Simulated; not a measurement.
# GaN (P6_3mc): V_N, q = −1

One charge state (−1) of a vacancy in GaN (P6_3mc), run in a cell of 72 host atoms with 1 N taken out.

Method: plane-wave PAW DFT, r2SCAN and HSE06; relaxation and single points of a defect supercell at fixed charge in a uniform background.

**1. The starting structure**

The cell holds 71 atoms: 36 Ga and 35 N. Its edges and angles: a = 9.549 Å, b = 9.549 Å, c = 10.367 Å, α = 90.0°, β = 90.0°, γ = 120.0°. It derives from GaN (space group P6_3mc). Nearest the centre at fractional (0.556, 0.444, 0.438): Ga26 at 1.95 Å, Ga57 at 1.95 Å, Ga34 at 1.95 Å, Ga33 at 1.95 Å, N28 at 3.18 Å, N59 at 3.18 Å, N35 at 3.18 Å, N32 at 3.18 Å. The cell carries charge −1.

Structure file:

```xyz
71
Lattice="9.5493 0.0000 0.0000 -4.7746 8.2699 0.0000 0.0000 0.0000 10.3672" Properties=species:S:1:pos:R:3 pbc="T T T"
Ga    1.5915    0.9189    2.5871
Ga    0.0000    1.8377    5.1789
N     1.5915    0.9189    4.5403
N     0.0000    1.8377    1.9485
Ga    1.5915    0.9189    7.7707
Ga    0.0000    1.8377   10.3625
N     1.5915    0.9189    9.7239
N     0.0000    1.8377    7.1321
Ga    0.0000    3.6755    2.5871
Ga   -1.5916    4.5944    5.1789
N     0.0000    3.6755    4.5403
N    -1.5916    4.5944    1.9485
Ga    0.0000    3.6755    7.7707
Ga   -1.5916    4.5944   10.3625
N     0.0000    3.6755    9.7239
N    -1.5916    4.5944    7.1321
Ga   -1.5916    6.4322    2.5871
Ga   -3.1831    7.3510    5.1789
N    -1.5916    6.4322    4.5403
N    -3.1831    7.3510    1.9485
Ga   -1.5916    6.4322    7.7707
Ga   -3.1831    7.3510   10.3625
N    -1.5916    6.4322    9.7239
N    -3.1831    7.3510    7.1321
Ga    4.7747    0.9189    2.5871
Ga    3.1831    1.8377    5.1789
N     4.7747    0.9189    4.5403
N     3.1831    1.8377    1.9485
Ga    4.7747    0.9189    7.7707
Ga    3.1831    1.8377   10.3625
N     4.7747    0.9189    9.7239
N     3.1831    1.8377    7.1321
Ga    3.1832    3.6755    2.5871
Ga    1.5915    4.5944    5.1789
N     1.5915    4.5944    1.9485
Ga    3.1832    3.6755    7.7707
Ga    1.5915    4.5944   10.3625
N     3.1832    3.6755    9.7239
N     1.5915    4.5944    7.1321
Ga    1.5916    6.4322    2.5871
Ga    0.0000    7.3510    5.1789
N     1.5916    6.4322    4.5403
N     0.0000    7.3510    1.9485
Ga    1.5916    6.4322    7.7707
Ga    0.0000    7.3510   10.3625
N     1.5916    6.4322    9.7239
N     0.0000    7.3510    7.1321
Ga    7.9577    0.9189    2.5871
Ga    6.3662    1.8377    5.1789
N     7.9577    0.9189    4.5403
N     6.3662    1.8377    1.9485
Ga    7.9577    0.9189    7.7707
Ga    6.3662    1.8377   10.3625
N     7.9577    0.9189    9.7239
N     6.3662    1.8377    7.1321
Ga    6.3662    3.6755    2.5871
Ga    4.7746    4.5944    5.1789
N     6.3662    3.6755    4.5403
N     4.7746    4.5944    1.9485
Ga    6.3662    3.6755    7.7707
Ga    4.7746    4.5944   10.3625
N     6.3662    3.6755    9.7239
N     4.7746    4.5944    7.1321
Ga    4.7746    6.4322    2.5871
Ga    3.1831    7.3510    5.1789
N     4.7746    6.4322    4.5403
N     3.1831    7.3510    1.9485
Ga    4.7746    6.4322    7.7707
Ga    3.1831    7.3510   10.3625
N     4.7746    6.4322    9.7239
N     3.1831    7.3510    7.1321
```

The host's dielectric constants go in as inputs: (5.84, 5.84, 6.02) for the electrons alone, (10.10, 10.10, 11.18) with the ions, computed on the host (DFPT, PBEsol).

The cell's shortest repeat is 9.5 Å.

**2. Relaxing the atoms, r2SCAN**

Random displacements of about 0.05 Å break the site symmetry at the start, so that the relaxation can reach a distorted minimum if there is one. Forces are taken at one point at (¼, ¼, ¼). The cell holds 1 electron more than the neutral one, with a uniform background that keeps it neutral on the whole.

Input file qm1.relax/input.yaml:

```yaml
crystal:
  lattice:
    - [3.18308641, 0.0, 0.0]
    - [-1.5915432, 2.75663369, 0.0]
    - [0.0, 0.0, 5.18358056]
  atoms:
    - { symbol: Ga, position: [0.666667, 0.333333, 0.499108] }
    - { symbol: Ga, position: [0.333333, 0.666667, 0.999108] }
    - { symbol: "N", position: [0.666667, 0.333333, 0.875892] }
    - { symbol: "N", position: [0.333333, 0.666667, 0.375892] }
  supercell: [3, 3, 2]
  defects: [{ vacancy: 34 }]
total_charge: -1
basis:
  ecutwfc: 500
  xc_grid: 2
hamiltonian:
  xc: r2scan
kpoints:
  mp_grid: { grid: [1, 1, 1], shift: [0.25, 0.25, 0.25] }
scf:
  occupations: { method: fixed }
  max_iter: 60
output:
  forces: true
  charged_corrections:
    epsilon: [5.84, 5.84, 6.02]
    static_epsilon: [10.1, 10.1, 11.18]
    defect_position: [0.555556, 0.444444, 0.437946]
relax:
  f_tol: 0.02
  max_steps: 60
  random_displacement: { amplitude: 0.05, seed: 2137 }
checkpoint:
  write: "../qm1.relax.run"
  compress: false
  write_wavefunctions: true
  write_every: 100000
```

Command:

```console
dft run input.yaml --threads 32 --pin off --max-ram 84787MiB --backend cuda --events-out ev --progress --plain --runs-dir out --max-vram 78GiB
```

Numbers of over 12 decimals in the logs are rounded to 6 here.

Output:

```text
[... repeated set-up lines and file paths are left out, and long positions are rounded to six places ...]
Engine: dft, aarch64-unknown-linux-gnu
Pseudopotentials: kind: paw
Pseudopotential: Ga, paw, valence charge 13, recommended cutoff 500 eV (meta_gga), Ga.paw
Pseudopotential: N, paw, valence charge 5, recommended cutoff 500 eV (meta_gga), N.paw
Functional definition: r2SCAN
  parameter k0 = 0.174
  parameter k1 = 0.065
  parameter a1 = 4.9479
  exchange = r2scan_x(k0 = k0, k1 = k1, a1 = a1)
  correlation = r2scan_c
[...]
Crystal: 71 atoms, lattice volume = 818.710 Å³
Basis set: ecut = 500 eV, 20899 PW (Γ), exchange–correlation on 144×144×160 points (8 copies of the dense FFT grid, shifted against one another)
Bands: 393, of which v1, the nominal top of the filled ones, is band 322 counted from 1 (321 counted from 0)
Symmetry: 1 space group operations
k-points: 1
Non-local potential: Ga, projectors of the file, l = 0: 2, l = 1: 2, l = 2: 3, l = 3: 1
Non-local potential: N, projectors of the file, l = 0: 2, l = 1: 2, l = 2: 1
PAW form: soft (Blöchl's): semilocal exchange-correlation on the pseudo side does not see the compensation charge
PAW frozen core: Ga, regenerated for the run's functional (the file was generated under x = pbe(κ = 0.804, μ = 0.219515), c = pbe(β = 0.066725))
PAW frozen core: N, regenerated for the run's functional (the file was generated under x = pbe(κ = 0.804, μ = 0.219515), c = pbe(β = 0.066725))
PAW one-centre angular grid: Ga, 590 points (default); XC on 160 Gauss nodes
PAW one-centre angular grid: N, 302 points (default); XC on 160 Gauss nodes
Initial density: superposition of atomic densities (neutral atoms scaled as one to the charged cell's electrons: chi_scale 0, normalization atom), corrected by the library's trained network
Initial wavefunctions: pseudopotential atomic-orbital guess
[...]
Functional: x = r2scan, c = r2scan; τ floored in thin density (d = 2e-4 eV/Å³)
SCF iter   1: F=—  HF=-149946.740274 eV  |Δ(HF+E_count)|=         —  Δρ=9.98e-3  dr2=1.80e0  dr2_τ=3.18e0  Hψ=1142
preconditioner: auto → Resta (q_TF=auto, 2.621 Å⁻¹)  ε∞=4.6  [insulator: Δε(μ)=0.406 eV  Ē_g=17.450 eV  n_scr=236 (ndim 8)  ℏωp=32.9 eV  f_vac=0.007  ε∞_Penn≈4.6]
SCF iter   2: F=—  HF=-149947.731410 eV  |Δ(HF+E_count)|=   9.91e-1  Δρ=5.90e-3  dr2=4.04e-1  dr2_τ=1.55e-2  Hψ=756
[...]
SCF iter   8: F=-149947.725466 eV  HF=-149947.725467 eV  |Δ(HF+E_count)|=   9.97e-6  Δρ=2.52e-5  dr2=4.54e-6  dr2_τ=1.31e-7  Hψ=1340
SCF 1 converged in 8 iterations: F = -149947.725466 eV  dr2 = 4.54e-6
  greatest PAW one-centre occupation: 0.995 electrons in one spin orbital (limit 2), on the Ga atom at site 60 (counted from 0), in its partial waves of l = 2
relax step   1: F+E_penalty+E_count = -149947.72546644 eV  Δ(F+E_penalty+E_count) = +0.000e0 eV  max|allowed force component| = 1.819e0 eV/Å  Δτ_max = 0.0000 Å  (8 SCF iters, dr2 threshold 1.00e-5 eV, accepted)
[... the SCF cycles and remarks between the steps are left out from here to the last step ...]
relax step   2: F+E_penalty+E_count = -149949.72470365 eV  Δ(F+E_penalty+E_count) = -1.999e0 eV  max|allowed force component| = 1.148e0 eV/Å  Δτ_max = 0.1936 Å  (6 SCF iters, dr2 threshold 1.00e-4 eV, accepted)
relax step   3: F+E_penalty+E_count = -149950.36277654 eV  Δ(F+E_penalty+E_count) = -6.381e-1 eV  max|allowed force component| = 6.150e-1 eV/Å  Δτ_max = 0.1949 Å  (7 SCF iters, dr2 threshold 8.24e-5 eV, accepted)
relax step   4: F+E_penalty+E_count = -149950.54311257 eV  Δ(F+E_penalty+E_count) = -1.803e-1 eV  max|allowed force component| = 1.437e-1 eV/Å  Δτ_max = 0.0781 Å  (6 SCF iters, dr2 threshold 1.00e-4 eV, accepted)
relax step   5: F+E_penalty+E_count = -149950.55407311 eV  Δ(F+E_penalty+E_count) = -1.096e-2 eV  max|allowed force component| = 8.606e-2 eV/Å  Δτ_max = 0.0148 Å  (6 SCF iters, dr2 threshold 1.29e-6 eV, accepted)
relax step   6: F+E_penalty+E_count = -149950.55555584 eV  Δ(F+E_penalty+E_count) = -1.483e-3 eV  max|allowed force component| = 1.743e-2 eV/Å  Δτ_max = 0.0103 Å  (6 SCF iters, dr2 threshold 4.63e-7 eV, accepted)
[...]
iter 1 solved again at ethr=7.00e-12 eV; its pass at ethr=3.10e-3 eV (dr2=4.51e-8 eV) is discarded
[...]
SCF iter   2: F=-149950.555556 eV  HF=-149950.555556 eV  |Δ(HF+E_count)|=   6.34e-9  Δρ=1.23e-6  dr2=1.18e-8  dr2_τ=5.17e-10  Hψ=1215
SCF 7 converged in 2 iterations: F = -149950.555556 eV  dr2 = 1.18e-8
relax step   7: F+E_penalty+E_count = -149950.55555588 eV  Δ(F+E_penalty+E_count) = -4.194e-8 eV  max|allowed force component| = 1.743e-2 eV/Å  Δτ_max = 0.0000 Å  (2 SCF iters, accepted)
[...]
NSCF: frozen V_eff on 1 k-points
the band table was solved once a step of the walk had ended and its energy, with any forces and stress, was formed, with the checks that follow a solve (1869 applications of the Hamiltonian). They found nothing against the state; [...]
[...]
iter 1 solved again at ethr=1.88e-12 eV; its pass at ethr=3.10e-3 eV (dr2=1.21e-8 eV) is discarded
SCF iter   1: F=—  HF=-149950.555556 eV  |Δ(HF+E_count)|=         —  Δρ=1.23e-6  dr2=1.18e-8  dr2_τ=5.17e-10  Hψ=1412
[...]
SCF iter   2: F=-149950.555556 eV  HF=-149950.555556 eV  |Δ(HF+E_count)|=   5.94e-9  Δρ=8.20e-7  dr2=5.52e-9  dr2_τ=8.15e-11  Hψ=1013
SCF 8 converged in 2 iterations: F = -149950.555556 eV  dr2 = 5.52e-9
[...]
NSCF: frozen V_eff on 1 k-points
the band table was solved once a step of the walk had ended and its energy, with any forces and stress, was formed, with the checks that follow a solve (1410 applications of the Hamiltonian). They found nothing against the state; [...]
SCF converged after 2 iterations
Free energy (F): -149950.555556 eV
Harris-Foulkes:  -149950.555556 eV  (|F-HF|=3.61e-9)
Internal energy: -149950.555556 eV  (E = F + TS)
E sigma→0 (E₀):  -149950.555556 eV
Fermi energy:    11.246261 eV
--- Per-component energies (eV) ---
  E_band       = -602.655571
  E_kinetic    = 8770.138272
  E_local      = -70280.191452  (includes V_loc(G=0)·N_el)
  E_nonlocal   = 17099.913354
  E_hartree    = 32435.681852
  E_xc         = -4333.914177
  E_vxc        = -5100.349416  (∫ρ·V_xc dr)
  E_paw        = -76801.420205  (= ΣΔE_a)
  E_vpaw       = -16242.232522  (= ΣTr[D̂ρ^β])
  E_aug_tail   = -0.000871  (compensation charges beyond the density's cutoff)
  E_vtau       = 278.704037  (kinetic-family band-sum trace: ∫τ·v_τ [+ j·A + Jᵃ·Aᵃ] dr)
  E_ewald      = -56816.217054
  E_core_change = -24.545275  (= ΣΔE_core)
  E_smearing   = -0.000000  (= −TS)
  E_closure    = -0.000000  (closes the sum)
  E_deformation_potential = -17.943236  (in the stress; not in F)
  Σ components = -149950.555556   (vs F -149950.555556, Δ=0.00e0)
--- Forces (eV/Å), atoms counted from 1 ---
  atom   1  Ga    -0.00012439    -0.00422038    -0.00142148
  atom   2  Ga     0.00007249     0.00531039     0.00155168
  [... 4 atoms left out ...]
  [... 65 more lines of this table ...]
  max |Σ_I F_I| component: 2.31e-3 eV/Å
--- Charged-cell corrections in eV (Makov–Payne, q = -1.000 e, ε = [10.100, 10.100, 11.180]) ---
  F (periodic)     = -149950.555556  (uncorrected; the corrections below are reported, never added to it)
  E_corr1          = +0.209944  (monopole, q²α_M/2ε̄L, of the cell on which ε is isotropic)
  F Makov-Payne    = -149950.345612  (F + E_corr1; no measured alignment; for a localised charge, not one spread in a band: unchecked)
  no potential alignment in this run, which stands beside a crystal: run the host's input off dft write-host-input, and read the two finished runs by dft place-levels (neither reads a slab, a wire or a sheet, whose cell leaves a vacuum)
--- Band table (eV) ---
  k-point 0: bands = ["-7.1926", "-6.9993", "-6.9508", "-6.8953", "-6.7509", "-6.6877", "-6.6042", "-6.5911", "-6.5656", "-6.5116", [... rest cut ...]
--- Relaxed structure (7 steps of the walk, 7 accepted, 0 SCFs on fresh bases) ---
  F+E_penalty+E_count = -149950.55555588 eV   max|allowed force component| = 1.743e-2 eV/Å
  atoms:
    - { symbol: Ga, position: [0.217935, 0.104163, 0.247377] }
    - { symbol: Ga, position: [0.117413, 0.227875, 0.498083] }
    [... 4 atoms left out ...]
  [... 65 more lines of this table ...]
```

It took 6.8 s on 1 × NVIDIA GB200 with 32 threads of Arm Neoverse V2, shared host; peak memory 1.8 GiB; 21 s of CPU time.

Relaxation path:

```csv
step,energy less that of the first step (eV),largest force component (eV/Å)
1,0.0000,1.8194
2,-1.9992,1.1479
3,-2.6373,0.6150
4,-2.8176,0.1437
5,-2.8286,0.0861
6,-2.8301,0.0174
7,-2.8301,0.0174
```

The atoms that moved most (Å, from the sites as typed, ahead of the random displacement, the mean shift of all atoms taken out):

| atom | dx | dy | dz | length |
| --- | --- | --- | --- | --- |
| Ga26 | -0.019 | 0.116 | -0.271 | 0.295 |
| Ga34 | 0.265 | 0.100 | 0.057 | 0.289 |
| Ga57 | -0.253 | 0.110 | 0.074 | 0.285 |
| Ga33 | -0.024 | -0.235 | 0.134 | 0.271 |
| N28 | 0.001 | -0.162 | -0.113 | 0.197 |
| N32 | 0.001 | 0.059 | -0.132 | 0.144 |
| N11 | 0.104 | 0.062 | 0.041 | 0.128 |
| N58 | -0.100 | 0.063 | 0.040 | 0.125 |

The largest force component ends at 0.0174 eV/Å, within the tolerance of 0.02 eV/Å. The energy fell by 2.83 eV, counted from the randomly displaced start.

The atoms nearest to the centre after the run:

```csv
atom,distance (Å)
Ga26,1.757
Ga34,1.810
Ga33,1.835
Ga57,1.837
N32,3.034
N11,3.076
N59,3.081
N58,3.088
N35,3.101
```

**3. Levels and charges at this geometry**

The relaxed structure is kept and the sampling changed to a 2×2×2 shifted mesh. This run also reports how far each state near the gap is spread.

The sampling is now a 2×2×2 shifted mesh.

Input file qm1.semi/input.yaml:

```yaml
crystal:
  checkpoint: "../qm1.relax.run"
  host: checkpoint
total_charge: -1
basis:
  ecutwfc: 500
  xc_grid: 2
hamiltonian:
  xc: r2scan
kpoints:
  mp_grid: { grid: [2, 2, 2], shift: [0.5, 0.5, 0.5] }
scf:
  occupations: { method: fixed }
  max_iter: 60
output:
  forces: true
  charged_corrections:
    epsilon: [5.84, 5.84, 6.02]
    static_epsilon: [10.1, 10.1, 11.18]
    defect_position: [0.555556, 0.444444, 0.437946]
  eigenvalues: true
  eigenstates: { localisation: true }
checkpoint:
  read: "../qm1.relax.run"
  write: "../qm1.semi.run"
  compress: false
  write_wavefunctions: false
  write_every: 100000
```

Output:

```text
[...]
crystal.checkpoint: the structure is that of <dir>, a `relax` run, at its step 7: its result, under r2scan at a charge of -1 e; 71 atoms read, 0 with a starting moment; crystal.structure_sha256 for this input is
[...]
device memory: the entry about to start is reckoned to put 14.6 GiB on a device that reports 168.9 GiB free (of which the cap on the GPU budget leaves the run 78.0 GiB)
GPU FFT provider: cuFFT
GPU libraries: cuBLAS 13.8.1, cuFFT 12.4.0, cuSOLVER 12.3.2
GPU matrix products: emulated (plane waves: as basis.precision tells), large ones in fixed point in workspaces of 1.00 GiB
Crystal: 71 atoms, lattice volume = 818.710 Å³
Basis set: ecut = 500 eV, 20899 PW (Γ), exchange–correlation on 144×144×160 points (8 copies of the dense FFT grid, shifted against one another)
Bands: 393, of which v1, the nominal top of the filled ones, is band 322 counted from 1 (321 counted from 0)
Symmetry: 1 space group operations
[...]
k-points: 4 of 8 (time reversal used)
[...]
GPU buffer pool allocated for 414720 grid points (all kernels)
GPU transforms: local potential: pruned to the plane-wave sphere, on 72×72×75; band sums: pruned to the plane-wave sphere, on 72×72×80
[...]
SCF iter   8: F=-149948.985963 eV  HF=-149948.985963 eV  |Δ(HF+E_count)|=   7.62e-8  Δρ=1.53e-6  dr2=1.70e-8  dr2_τ=1.36e-9  Hψ=7445
SCF 1 converged in 8 iterations: F = -149948.985963 eV  dr2 = 1.70e-8
[...]
SCF converged after 8 iterations
Free energy (F): -149948.985963 eV
[...]
Internal energy: -149948.985963 eV  (E = F + TS)
E sigma→0 (E₀):  -149948.985963 eV
Fermi energy:    11.514941 eV
[...]
--- Forces (eV/Å), atoms counted from 1 ---
  atom   1  Ga     0.01269129     0.00241194    -0.12855474
  atom   2  Ga    -0.04394323     0.05522642     0.04931722
  [... 4 atoms left out ...]
  [... 65 more lines of this table ...]
  max |Σ_I F_I| component: 2.22e-3 eV/Å
[...]
F Makov-Payne    = n/a  (the rows are of the electrons' constant alone; dft place-levels tells what screens the charge)
[...]
--- Band table (eV) ---
[...]
```

Wall time 3.1 s (1 × NVIDIA GB200 with 32 threads); peak memory 1.7 GiB.

In the SCF lines HF is the Harris–Foulkes energy and dr2 the Hartree energy of the density residual, in eV; the loop may stop once dr2 is under the threshold and the program's other checks hold. Hψ counts applications of the Hamiltonian.

Under r2SCAN at a 2×2×2 shifted mesh the largest force component on this structure is 0.14 eV/Å, so it isn't at rest in these settings.

From eigenstates.tsv, first k-point; energies on the run's zero. The participation number counts the atoms that a state is spread over, of 71; bands count from 0.

| spin | band | energy (eV) | occupation | participation | largest share on | share |
| --- | --- | --- | --- | --- | --- | --- |
| both | 316 | 8.760 | 2.00 | 39.6 | N38 | 0.06 |
| both | 317 | 8.818 | 2.00 | 42.5 | N43 | 0.04 |
| both | 318 | 8.931 | 2.00 | 37.4 | Ga34 | 0.06 |
| both | 319 | 8.998 | 2.00 | 48.0 | N28 | 0.03 |
| both | 320 | 9.055 | 2.00 | 45.9 | N3 | 0.04 |
| both | 321 | 11.241 | 2.00 | 11.9 | Ga57 | 0.15 |
| both | 322 | 12.819 | 0.00 | 15.4 | Ga34 | 0.16 |
| both | 323 | 12.972 | 0.00 | 15.4 | Ga26 | 0.16 |
| both | 324 | 13.461 | 0.00 | 66.6 | Ga57 | 0.03 |
| both | 325 | 14.149 | 0.00 | 62.0 | Ga14 | 0.03 |
| both | 326 | 14.258 | 0.00 | 60.7 | Ga34 | 0.04 |

Under r2SCAN at the first k-point of a 2×2×2 shifted mesh, the highest filled state is spread over 12 of 71 atoms, and the lowest empty one, 1.58 eV above it, is spread over 15 of 71 atoms.

(Part 1 of 2 ends here.)

[Logs are printed without paths, hosts, clocks, repeated set-up lines and the standing remarks that a program may print on its own settings, such as how far it seeks lower states.]

[Hosts, paths, dates, database ids (printed as entryN), source tags and the programs' standing remarks are cut or masked in the printed files.]

[A defect's name tells the site on which it was built; relaxed atoms can leave that site.]

[For some hosts the program warned that the k-mesh of the response run may be too coarse for force constants and the static dielectric constant; such warnings are not shown here.]
